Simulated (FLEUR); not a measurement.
# Magnetic state of InNi2SbO6 from several starts

A self-consistent run ends on one state, which hangs on the start. Several orders of InNi2SbO6 are started in FLEUR and their energies compared.

Method: PBE with U = 6 eV on Ni d; all-electron FLAPW, Dirac cores, scalar-relativistic bands, in FLEUR MaX-R8.1.

The experiments to compare with:

For Ni2InSbO6, trigonal corundum-related Ni3TeO6 type (solid state reaction powder, 1.7 K), “Spin and Dipole Ordering in Ni2InSbO6 and Ni2ScSbO6 with corundum-related structure” (2013, arxiv:1304.0474) gives, by neutron powder diffraction: moment (ordered Ni moment, helical model, equal on both Ni sites) 1.89 ± 0.05 μB [refined within an incommensurate spiral model; moment direction in the basal plane not …].

**1. The structure**

It takes space group R3 (No. 146, trigonal). The conventional cell has a = 5.286 Å, b = 5.286 Å, c = 14.240 Å, α = 90.00°, β = 90.00°, γ = 120.00°. Nearest to In lie 6 O at 2.13 to 2.29 Å. Ni has 6 O at 2.05 to 2.15 Å nearest. Nearest to Ni lie 6 O at 2.08 to 2.16 Å. Nearest to Sb lie 6 O at 2.00 to 2.06 Å. O has 1 Sb at 2.00 Å and 2 Ni at 2.08 to 2.15 Å and 1 In at 2.29 Å nearest. O has 2 Ni at 2.05 to 2.16 Å and 1 Sb at 2.06 Å and 1 In at 2.13 Å nearest. Farther neighbours and most contacts between anions are not listed.

Structure file:

```xyz
10
Lattice="2.6432 1.5260 4.7467 -2.6432 1.5260 4.7467 0.0000 -3.0521 4.7467" Properties=species:S:1:pos:R:3 pbc="T T T"
In    0.0000    0.0000    2.9289
Ni    0.0000    0.0000   14.2168
Ni    0.0000    0.0000    7.0228
Sb    0.0000    0.0000    9.9103
O     1.8571    0.0680    6.0909
O    -0.8696   -1.6423    6.0909
O    -0.9875    1.5742    6.0909
O    -1.5349   -0.0688    8.5442
O     0.7078    1.3637    8.5442
O     0.8271   -1.2949    8.5442
```

The cell comes from a database of computed structures and need not be the stable phase.

**2. Order 1, typed as ferro ++**

The parallel start is the test of whether parallel moments hold. A Hubbard U acts on the open shell, since semilocal functionals spread its electrons too much.

inpgen writes inp.xml from crystal.txt; cutoffs, mixing, functional, smearing and local orbitals are then set in the file. The k list default-1 (kpts.xml, not shown) is a Γ-centred 6×6×6 mesh; where the ranks do not divide the number of points, some are split in two of half the weight.

File inp.xml:

```
<?xml version="1.0" encoding="UTF-8" standalone="no"?>
<fleurInput fleurInputVersion="0.39">
   <comment>
      InNi2SbO6
   </comment>
   <calculationSetup>
      <cutoffs Kmax="4.4" Gmax="13.2" GmaxXC="13.2" numbands="0"/>
      <scfLoop itmax="120" minDistance="0.0001" maxIterBroyd="15" imix="Anderson" alpha="0.05" precondParam="0.0" spinf="2.0" sdNocoIR="T"/>
      <coreElectrons ctail="T" frcor="F" kcrel="0" coretail_lmax="0"/>
      <xcFunctional name="pbe" relativisticCorrections="F"/>
      <magnetism jspins="2"/>
      <soc l_soc="F" theta="0.0" phi="0.0" spav="F"/>
      <expertModes spex="0" secvar="F"/>
      <geometryOptimization l_f="F" forcealpha="1.0" forcemix="BFGS" epsdisp="0.00001" epsforce="0.00001"/>
      <ldaU l_linMix="F" mixParam="0.05" spinf="1.0"/>
   </calculationSetup>
   <cell>
      <bzIntegration valenceElectrons="100.0" mode="hist" fermiSmearingEnergy="0.00183747">
         <kPointListSelection listName="default-1"/>
         <xi:include xmlns:xi="http://www.w3.org/2001/XInclude" href="kpts.xml"> </xi:include>
      </bzIntegration>
      <xi:include xmlns:xi="http://www.w3.org/2001/XInclude" href="sym.xml"> </xi:include>
      <bulkLattice scale="1.0">
         <bravaisMatrix>
            <row-1>    4.9948372354576973     2.8837706224445014     8.9699020975136996</row-1>
            <row-2>   -4.9948372354576973     2.8837706224445014     8.9699020975136996</row-2>
            <row-3>    0.0000000000000000    -5.7675412449078998     8.9699020975136996</row-3>
         </bravaisMatrix>
      </bulkLattice>
   </cell>
   <atomSpecies>
      <species name="Indium (In)" element="In" atomicNumber="49">
         <mtSphere radius="2.59" gridPoints="857" logIncrement="0.015"/>
         <atomicCutoffs lmax="10" lnonsphr="8"/>
         <electronConfig flipSpins="F">
            <coreConfig>(1s1/2) (2s1/2) (2p1/2) (2p3/2) (3s1/2) (3p1/2) (3p3/2) (4s1/2) (3d3/2) (3d5/2) (4p1/2) (4p3/2)</coreConfig>
            <valenceConfig>(5s1/2) (4d3/2) (4d5/2) (5p1/2) (5p3/2)</valenceConfig>
            <stateOccupation state="(5p1/2)" spinUp="0.166667" spinDown="0.166667"/>
            <stateOccupation state="(5p3/2)" spinUp="0.333333" spinDown="0.333333"/>
         </electronConfig>
         <energyParameters s="5" p="5" d="5" f="4"/>
         <lo type="SCLO" l="2" n="4" eDeriv="0"/>
      </species>
      <species name="Nickel (Ni2.001" element="Ni" atomicNumber="28">
         <mtSphere radius="2.45" gridPoints="811" logIncrement="0.015"/>
         <atomicCutoffs lmax="10" lnonsphr="8"/>
         <electronConfig flipSpins="F">
            <coreConfig>(1s1/2) (2s1/2) (2p1/2) (2p3/2)</coreConfig>
            <valenceConfig>(3s1/2) (3p1/2) (3p3/2) (4s1/2) (3d3/2) (3d5/2)</valenceConfig>
            <stateOccupation state="(3d3/2)" spinUp="2.0" spinDown="1.2"/>
            <stateOccupation state="(3d5/2)" spinUp="3.0" spinDown="1.8"/>
         </electronConfig>
         <energyParameters s="4" p="4" d="3" f="4"/>
         <ldaU l="2" U="6.0" J="0.0" l_amf="F"/>
         <lo type="SCLO" l="0" n="3" eDeriv="0"/>
         <lo type="SCLO" l="1" n="3" eDeriv="0"/>
      </species>
      <species name="Antimony (Sb)" element="Sb" atomicNumber="51">
         <mtSphere radius="2.36" gridPoints="781" logIncrement="0.016"/>
         <atomicCutoffs lmax="8" lnonsphr="6"/>
         <electronConfig flipSpins="F">
            <coreConfig>(1s1/2) (2s1/2) (2p1/2) (2p3/2) (3s1/2) (3p1/2) (3p3/2) (4s1/2) (3d3/2) (3d5/2) (4p1/2) (4p3/2)</coreConfig>
            <valenceConfig>(5s1/2) (4d3/2) (4d5/2) (5p1/2) (5p3/2)</valenceConfig>
            <stateOccupation state="(5p1/2)" spinUp="0.500000" spinDown="0.500000"/>
            <stateOccupation state="(5p3/2)" spinUp="1.000000" spinDown="1.000000"/>
         </electronConfig>
         <energyParameters s="5" p="5" d="5" f="4"/>
         <lo type="SCLO" l="2" n="4" eDeriv="0"/>
      </species>
      <species name="Oxygen (O)" element="O" atomicNumber="8">
         <mtSphere radius="1.33" gridPoints="441" logIncrement="0.024"/>
         <atomicCutoffs lmax="6" lnonsphr="4"/>
         <electronConfig flipSpins="F">
            <coreConfig>(1s1/2)</coreConfig>
            <valenceConfig>(2s1/2) (2p1/2) (2p3/2)</valenceConfig>
            <stateOccupation state="(2p1/2)" spinUp="0.666667" spinDown="0.666667"/>
            <stateOccupation state="(2p3/2)" spinUp="1.333333" spinDown="1.333333"/>
         </electronConfig>
         <energyParameters s="2" p="2" d="3" f="4"/>
      </species>
   </atomSpecies>
   <atomGroups>
      <atomGroup species="Indium (In)">
         <relPos label="                   1">.2056830000 .2056830000 .2056830000</relPos>
         <force calculate="T" relaxXYZ="TTT"/>
      </atomGroup>
      <atomGroup species="Nickel (Ni2.001">
         <relPos label="                   2">-.0016320000 -.0016320000 -.0016320000</relPos>
         <force calculate="T" relaxXYZ="TTT"/>
      </atomGroup>
      <atomGroup species="Nickel (Ni2.001">
         <relPos label="                   3">.4931743300 .4931743300 .4931743300</relPos>
         <force calculate="T" relaxXYZ="TTT"/>
      </atomGroup>
      <atomGroup species="Antimony (Sb)">
         <relPos label="                   4">-.3040490000 -.3040490000 -.3040490000</relPos>
         <force calculate="T" relaxXYZ="TTT"/>
      </atomGroup>
      <atomGroup species="Oxygen (O)">
         <relPos label="                   5">-.2135420000 .0838620000 .4128670000</relPos>
         <relPos label="                   6">.0838620000 .4128670000 -.2135420000</relPos>
         <relPos label="                   7">.4128670000 -.2135420000 .0838620000</relPos>
         <force calculate="T" relaxXYZ="TTT"/>
      </atomGroup>
      <atomGroup species="Oxygen (O)">
         <relPos label="                   8">.3021400000 -.1171500000 -.3849550000</relPos>
         <relPos label="                   9">-.1171500000 -.3849550000 .3021400000</relPos>
         <relPos label="                  10">-.3849550000 .3021400000 -.1171500000</relPos>
         <force calculate="T" relaxXYZ="TTT"/>
      </atomGroup>
   </atomGroups>
   <output dos="F" band="F" slice="F">
      <bandDOS minEnergy="-.5*Htr" maxEnergy="0.5*Htr" sigma="0.015" storeEVData="T"/>
      <plotting iplot="0" polar="F">
         <plot TwoD="T" vec1="  1.0  0.0  0.0" vec2="  0.0  1.0  0.0" vec3="  0.0  0.0  1.0" zero="  0.0  0.0  0.0" file="plot"/>
      </plotting>
      <moessbauerParams electricFieldGradient="F" isomerShift="F" coreHyperfine="F" valenceHyperfine="F"/>
   </output>
</fleurInput>
```

File crystal.txt:

```
InNi2SbO6
&input film=F cartesian=F /
2.64315403721  1.52602569489  4.74666777410
-2.64315403721  1.52602569489  4.74666777410
0.00000000000  -3.05205138979  4.74666777410
1.8897261246
1.0 1.0 1.0

10
49 0.20568300000  0.20568300000  0.20568300000
28 0.99836800000  0.99836800000  0.99836800000 : 2.001
28 0.49317433000  0.49317433000  0.49317433000 : 2.001
51 0.69595100000  0.69595100000  0.69595100000
8 0.78645800000  0.08386200000  0.41286700000
8 0.08386200000  0.41286700000  0.78645800000
8 0.41286700000  0.78645800000  0.08386200000
8 0.30214000000  0.88285000000  0.61504500000
8 0.88285000000  0.61504500000  0.30214000000
8 0.61504500000  0.30214000000  0.88285000000

&kpt div1=6 div2=6 div3=6 gamma=T /
```

Launch:

```
$ OMP_NUM_THREADS=1 inpgen -f crystal.txt > inpgen.log  # inp.xml is then edited as shown
$ OMP_NUM_THREADS=1 mpirun -n 4 fleur_MPI > fleur.log
```

The program printed:

```text
Welcome to FLEUR        (www.flapw.de)
      MaX-Release 8.1          (www.max-centre.eu)

 ========== k-point set info ==========
 Selected k-point list: default-1
 k-point list type: mesh
 6 x 6 x 6
 Number of k points: 40

 ------------Calculation Setup---------------------------
 Number of MPI-tasks      :            4
 Number of PE/node        :            4
 Number of OMP-threads    :            1
 k-points in parallel     :            4
 pe's per k-point         :            1
 No of k-point loops      :           10
 Eigenvalue solver        :       lapack
 Number of basis functions:         1224
 Approximate size of matrices (H+S) per k-point:         0.045 GB
 --------------------------------------------------------
 no density matrix found ... skipping LDA+U
 Reset of history
 Iteration:     1   Distance:      28.10787771 me/bohr^3
 Iteration:     2   Distance:      28.21971793 me/bohr^3
 Iteration:     3   Distance:      25.60593846 me/bohr^3
 Iteration:     4   Distance:      14.62504613 me/bohr^3
 Iteration:     5   Distance:       7.23282468 me/bohr^3
 Iteration:     6   Distance:       5.44233381 me/bohr^3
 Iteration:     7   Distance:       1.33162898 me/bohr^3
 Iteration:     8   Distance:       1.11244445 me/bohr^3
 Iteration:     9   Distance:       0.37507855 me/bohr^3
 Iteration:    10   Distance:       0.34672350 me/bohr^3
[... 22 iterations left out ...]
 Iteration:    33   Distance:       0.00260314 me/bohr^3
 Iteration:    34   Distance:       0.00167878 me/bohr^3
 Iteration:    35   Distance:       0.00151988 me/bohr^3
 Iteration:    36   Distance:       0.00093010 me/bohr^3
 Iteration:    37   Distance:       0.00061433 me/bohr^3
 Iteration:    38   Distance:       0.00028346 me/bohr^3
 Iteration:    39   Distance:       0.00026002 me/bohr^3
 Iteration:    40   Distance:       0.00036822 me/bohr^3
 Iteration:    41   Distance:       0.00020218 me/bohr^3
 Iteration:    42   Distance:       0.00007380 me/bohr^3

 ********************************************************************
 Run finished successfully
 Stop message:
   all done
 ********************************************************************

--- out.xml (last complete iteration) ---
<iteration numberForCurrentRun="   42" overallNumber="   42">
         [... left out ...]
         <bandgap value="1.2701762716" units="eV"/>
         <sumValenceSingleParticleEnergies value="-47.4767843083" units="Htr"/>
         <FermiEnergy value="0.2440088315" units="Htr"/>
         <valenceDensity>
            <mtCharges spin="1">
               <mtCharge atomType="1" total="5.6983548" s="0.2979724" p="0.2921514" d="5.0235020" f="0.0585313"/>
               <mtCharge atomType="2" total="9.4954340" s="1.1925173" p="3.2398505" d="4.9923088" f="0.0480266"/>
               <mtCharge atomType="3" total="9.4576309" s="1.1862989" p="3.2246732" d="4.9831845" f="0.0434674"/>
               <mtCharge atomType="4" total="6.2028809" s="0.4745860" p="0.5097807" d="5.1141042" f="0.0797921"/>
               <mtCharge atomType="5" total="2.1354168" s="0.6652286" p="1.4678536" d="0.0020634" f="0.0002331"/>
               <mtCharge atomType="6" total="2.1432328" s="0.6648067" p="1.4759036" d="0.0022297" f="0.0002507"/>
            </mtCharges>
            <mtCharges spin="2">
               <mtCharge atomType="1" total="5.6966357" s="0.2982928" p="0.2913371" d="5.0233552" f="0.0580062"/>
               <mtCharge atomType="2" total="7.7196731" s="1.1848107" p="3.2315656" d="3.2349472" f="0.0467976"/>
               <mtCharge atomType="3" total="7.6729382" s="1.1780594" p="3.2166514" d="3.2170010" f="0.0422100"/>
               <mtCharge atomType="4" total="6.1985901" s="0.4754002" p="0.5074339" d="5.1134179" f="0.0784712"/>
               <mtCharge atomType="5" total="2.0810016" s="0.6587488" p="1.4202228" d="0.0017958" f="0.0002007"/>
               <mtCharge atomType="6" total="2.0842582" s="0.6581068" p="1.4239259" d="0.0019718" f="0.0002167"/>
            </mtCharges>
            <spinDependentCharge spin="1" total="52.0000000" interstitial="8.3097506" mtSpheres="43.6902494"/>
            <spinDependentCharge spin="2" total="48.0000000" interstitial="8.2163835" mtSpheres="39.7836165"/>
            <totalCharge value="100.0000000000"/>
         </valenceDensity>
         [... left out ...]
         <allElectronCharges>
            <spinDependentCharge spin="1" total="104.0000000" interstitial="8.3125791" mtSpheres="95.6874209"/>
            <spinDependentCharge spin="2" total="100.0000000" interstitial="8.2192110" mtSpheres="91.7807890"/>
            <totalCharge value="203.9999999679"/>
         </allElectronCharges>
         <magneticMomentsInMTSpheres units="muBohr">
            <globalMagMoment atomType="1" vec="0.00000   0.00000   0.00172"/>
            <localMagMoment atomType="1" vec="0.00000   0.00000   0.00172"/>
            <globalMagMoment atomType="2" vec="0.00000   0.00000   1.77576"/>
            <localMagMoment atomType="2" vec="0.00000   0.00000   1.77576"/>
            <globalMagMoment atomType="3" vec="0.00000   0.00000   1.78469"/>
            <localMagMoment atomType="3" vec="0.00000   0.00000   1.78469"/>
            <globalMagMoment atomType="4" vec="0.00000   0.00000   0.00429"/>
            <localMagMoment atomType="4" vec="0.00000   0.00000   0.00429"/>
            <globalMagMoment atomType="5" vec="0.00000   0.00000   0.05442"/>
            <localMagMoment atomType="5" vec="0.00000   0.00000   0.05442"/>
            <globalMagMoment atomType="6" vec="0.00000   0.00000   0.05897"/>
            <localMagMoment atomType="6" vec="0.00000   0.00000   0.05897"/>
         </magneticMomentsInMTSpheres>
         <moessbauerParams unitsHFF="kG" unitsIS="e/bohr^3" unitsEFG="Htr/bohr^2">
         </moessbauerParams>
         <totalEnergy value="   -15859.9328231705" units="Htr">
            <sumOfEigenvalues value="    -9432.2360313872">
               <coreElectrons value="-9384.7592470789"/>
               <valenceElectrons value="-47.4767843083"/>
            </sumOfEigenvalues>
            <densityCoulombPotentialIntegral value="-25331.0409053592"/>
            <densityEffectivePotentialIntegral value="-25994.1343669025"/>
            <chargeDenXCDenIntegral value="-509.4270949113"/>
            <FockExchangeEnergyValence value="0.0000000000"/>
            <FockExchangeEnergyCore value="0.0000000000"/>
            <atomTypeDependentContributions atomType="1">
               <electronNucleiInteractionDifferentMTs value="7128.2111087854"/>
               <MadelungTerm value="-21.7593795964"/>
            </atomTypeDependentContributions>
            <atomTypeDependentContributions atomType="2">
               <electronNucleiInteractionDifferentMTs value="1825.2458649939"/>
               <MadelungTerm value="-9.0400848889"/>
            </atomTypeDependentContributions>
            <atomTypeDependentContributions atomType="3">
               <electronNucleiInteractionDifferentMTs value="1824.6467624718"/>
               <MadelungTerm value="-9.5020505414"/>
            </atomTypeDependentContributions>
            <atomTypeDependentContributions atomType="4">
               <electronNucleiInteractionDifferentMTs value="7851.5077862062"/>
               <MadelungTerm value="-31.0496622611"/>
            </atomTypeDependentContributions>
            <atomTypeDependentContributions atomType="5">
               <electronNucleiInteractionDifferentMTs value="256.4238874525"/>
               <MadelungTerm value="-17.3802543786"/>
            </atomTypeDependentContributions>
            <atomTypeDependentContributions atomType="6">
               <electronNucleiInteractionDifferentMTs value="256.5864785895"/>
               <MadelungTerm value="-17.2662843471"/>
            </atomTypeDependentContributions>
            <dftUCorrection value="-1.7359934179"/>
            <tkbTimesEntropy value="0.0000000000"/>
            <freeEnergy value="-15859.9328231705"/>
            <extrapolationTo0K value="-15859.9328231705"/>
         </totalEnergy>
         <ldaUDensityMatrix>
            <densityMatrixFor spin="1" atomType="2" uIndex="1" l="2" U="6.00000000" J="0.00000000">
               (+0.99768,+0.00000) (+0.00000,+0.00000) (+0.00000,+0.00000) (-0.02215,+0.00402) (+0.00000,+0.00000)
               (+0.00000,+0.00000) (+1.00849,+0.00000) (+0.00000,+0.00000) (+0.00000,+0.00000) (+0.02210,-0.00404)
               (+0.00000,+0.00000) (+0.00000,+0.00000) (+0.97979,+0.00000) (+0.00000,+0.00000) (+0.00000,+0.00000)
               (-0.02215,-0.00402) (+0.00000,+0.00000) (+0.00000,+0.00000) (+1.00755,+0.00000) (+0.00000,+0.00000)
               (+0.00000,+0.00000) (+0.02210,+0.00404) (+0.00000,+0.00000) (+0.00000,+0.00000) (+0.99880,+0.00000)
            </densityMatrixFor>
            <densityMatrixFor spin="1" atomType="3" uIndex="2" l="2" U="6.00000000" J="0.00000000">
               (+0.99412,+0.00000) (+0.00000,+0.00000) (+0.00000,+0.00000) (+0.01992,+0.00125) (+0.00000,+0.00000)
               (+0.00000,+0.00000) (+1.00697,+0.00000) (+0.00000,+0.00000) (+0.00000,+0.00000) (-0.01974,-0.00144)
               (+0.00000,+0.00000) (+0.00000,+0.00000) (+0.98202,+0.00000) (+0.00000,+0.00000) (+0.00000,+0.00000)
               (+0.01992,-0.00125) (+0.00000,+0.00000) (+0.00000,+0.00000) (+1.00741,+0.00000) (+0.00000,+0.00000)
               (+0.00000,+0.00000) (-0.01974,+0.00144) (+0.00000,+0.00000) (+0.00000,+0.00000) (+0.99267,+0.00000)
            </densityMatrixFor>
            <densityMatrixFor spin="2" atomType="2" uIndex="1" l="2" U="6.00000000" J="0.00000000">
               (+0.68626,+0.00000) (+0.00000,+0.00000) (+0.00000,+0.00000) (+0.38092,-0.09078) (+0.00000,+0.00000)
               (+0.00000,+0.00000) (+0.44305,+0.00000) (+0.00000,+0.00000) (+0.00000,+0.00000) (-0.37879,+0.08972)
               (+0.00000,+0.00000) (+0.00000,+0.00000) (+0.97374,+0.00000) (+0.00000,+0.00000) (+0.00000,+0.00000)
               (+0.38092,+0.09078) (+0.00000,+0.00000) (+0.00000,+0.00000) (+0.44152,+0.00000) (+0.00000,+0.00000)
               (+0.00000,+0.00000) (-0.37879,-0.08972) (+0.00000,+0.00000) (+0.00000,+0.00000) (+0.69038,+0.00000)
            </densityMatrixFor>
            <densityMatrixFor spin="2" atomType="3" uIndex="2" l="2" U="6.00000000" J="0.00000000">
               (+0.69916,+0.00000) (+0.00000,+0.00000) (+0.00000,+0.00000) (-0.38624,-0.04750) (+0.00000,+0.00000)
               (+0.00000,+0.00000) (+0.41778,+0.00000) (+0.00000,+0.00000) (+0.00000,+0.00000) (+0.38771,+0.04634)
               (+0.00000,+0.00000) (+0.00000,+0.00000) (+0.97676,+0.00000) (+0.00000,+0.00000) (+0.00000,+0.00000)
               (-0.38624,+0.04750) (+0.00000,+0.00000) (+0.00000,+0.00000) (+0.42424,+0.00000) (+0.00000,+0.00000)
               (+0.00000,+0.00000) (+0.38771,-0.04634) (+0.00000,+0.00000) (+0.00000,+0.00000) (+0.69907,+0.00000)
            </densityMatrixFor>
         </ldaUDensityMatrix>
         <ldaUDensityMatrixConvergence>
            <distance spin="1" distance="0.000000"/>
            <distance spin="2" distance="0.000005"/>
         </ldaUDensityMatrixConvergence>
         <densityConvergence units="me/bohr^3">
            <chargeDensity spin="1" distance="0.0000382965"/>
            <chargeDensity spin="2" distance="0.0000463262"/>
            <overallChargeDensity distance="0.0000738026"/>
            <spinDensity distance="0.0000421741"/>
         </densityConvergence>
      </iteration>
```

The job ended after 17 min (4 MPI ranks of AMD EPYC 7R13 (Zen 3), shared host; peak memory 0.97 GiB; 67 min of CPU time).

Spin moment in the muffin-tin sphere by atom:

```
atom  spin moment in the muffin-tin sphere (μB)
 In1                                       0.00
 Ni2                                       1.78
 Ni3                                       1.78
 Sb4                                       0.00
  O5                                       0.05
  O6                                       0.05
  O7                                       0.05
  O8                                       0.06
  O9                                       0.06
 O10                                       0.06
```

Read from the output:

| Property | Result |
| --- | --- |
| free energy | -431570.7579 eV |
| program's band gap on this mesh (in a metal only a level spacing) | 1.270 eV |
| magnetization | 4 μB |
| final state | ferromagnetic |

After 42 cycles the largest moment stands at 1.78 μB.

(Part 1 of 2 ends here.)

[Logs and program files are shortened in this print: banners, set-up blocks, solver, clock and traceback lines can be left out without a mark of their own.]

[Logs are printed without paths, hosts, clocks, repeated set-up lines and the standing remarks that a program may print on its own settings, such as how far it seeks lower states.]

[Hosts, paths, dates, database ids (printed as entryN), source tags and the programs' standing remarks are cut or masked in the printed files.]

[Where a cell is said to come from a database of computed structures, the database is the Materials Project.]
